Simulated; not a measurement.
## Lattice dynamics of LaNbO4 (C2/c)

Symmetry: C2/c, No. 15, monoclinic system. The conventional cell has a = 7.160 Å, b = 11.267 Å, c = 5.102 Å, α = 90.00°, β = 129.77°, γ = 90.00°. Nearest to La lie 8 O at 2.40 to 2.53 Å. Nb has 6 O at 1.85 to 2.35 Å nearest. O has 1 Nb at 1.85 Å and 2 La at 2.40 to 2.46 Å nearest. Nearest to O lie 2 Nb at 1.93 to 2.35 Å and 2 La at 2.45 to 2.53 Å. Farther neighbours and most contacts between anions are not listed.

```yaml
method: DFT LDA, scalar-relativistic, plane waves, PAW; PAW set soft_1
program: unnamed code
settings_of_one_run: cutoff 420 eV, 4×4×6 k-mesh, fixed occupations, PAW set soft 1
cost: 4 runs, 5.4 min in all on 4 threads of Arm Neoverse V2, shared host (the runs of this entry)
notes: Spin-orbit coupling is left out, which can matter for the heavy elements here. The PAW files were made for PBE and serve the other functionals too. These are harmonic frequencies at zero temperature: anharmonic shifts, linewidths and thermal expansion are left out.
space_group_after_relaxation_within_0p01_a: C2/c
volume_per_atom: 13.2 Å³
gap_on_the_k_mesh: 3.55 eV
highest_optical_mode_at_the_zone_centre_no_lo_to_term: 790 cm⁻¹
lowest_optical_zone_centre_mode: 117 cm⁻¹
imaginary_modes_at_gamma_the_only_wavevector_solved: none
```

The structure is stable against zone-centre distortions, since no mode there is imaginary; other wavevectors were not solved, so zone-boundary instabilities are untested. Without the field, the optical modes at Γ span 117 to 790 cm⁻¹.

[Logs are printed without paths, hosts, clocks, repeated set-up lines and the standing remarks that a program may print on its own settings, such as how far it seeks lower states.]

[Hosts, paths, dates, database ids (printed as entryN), source tags and the programs' standing remarks are cut or masked in the printed files.]
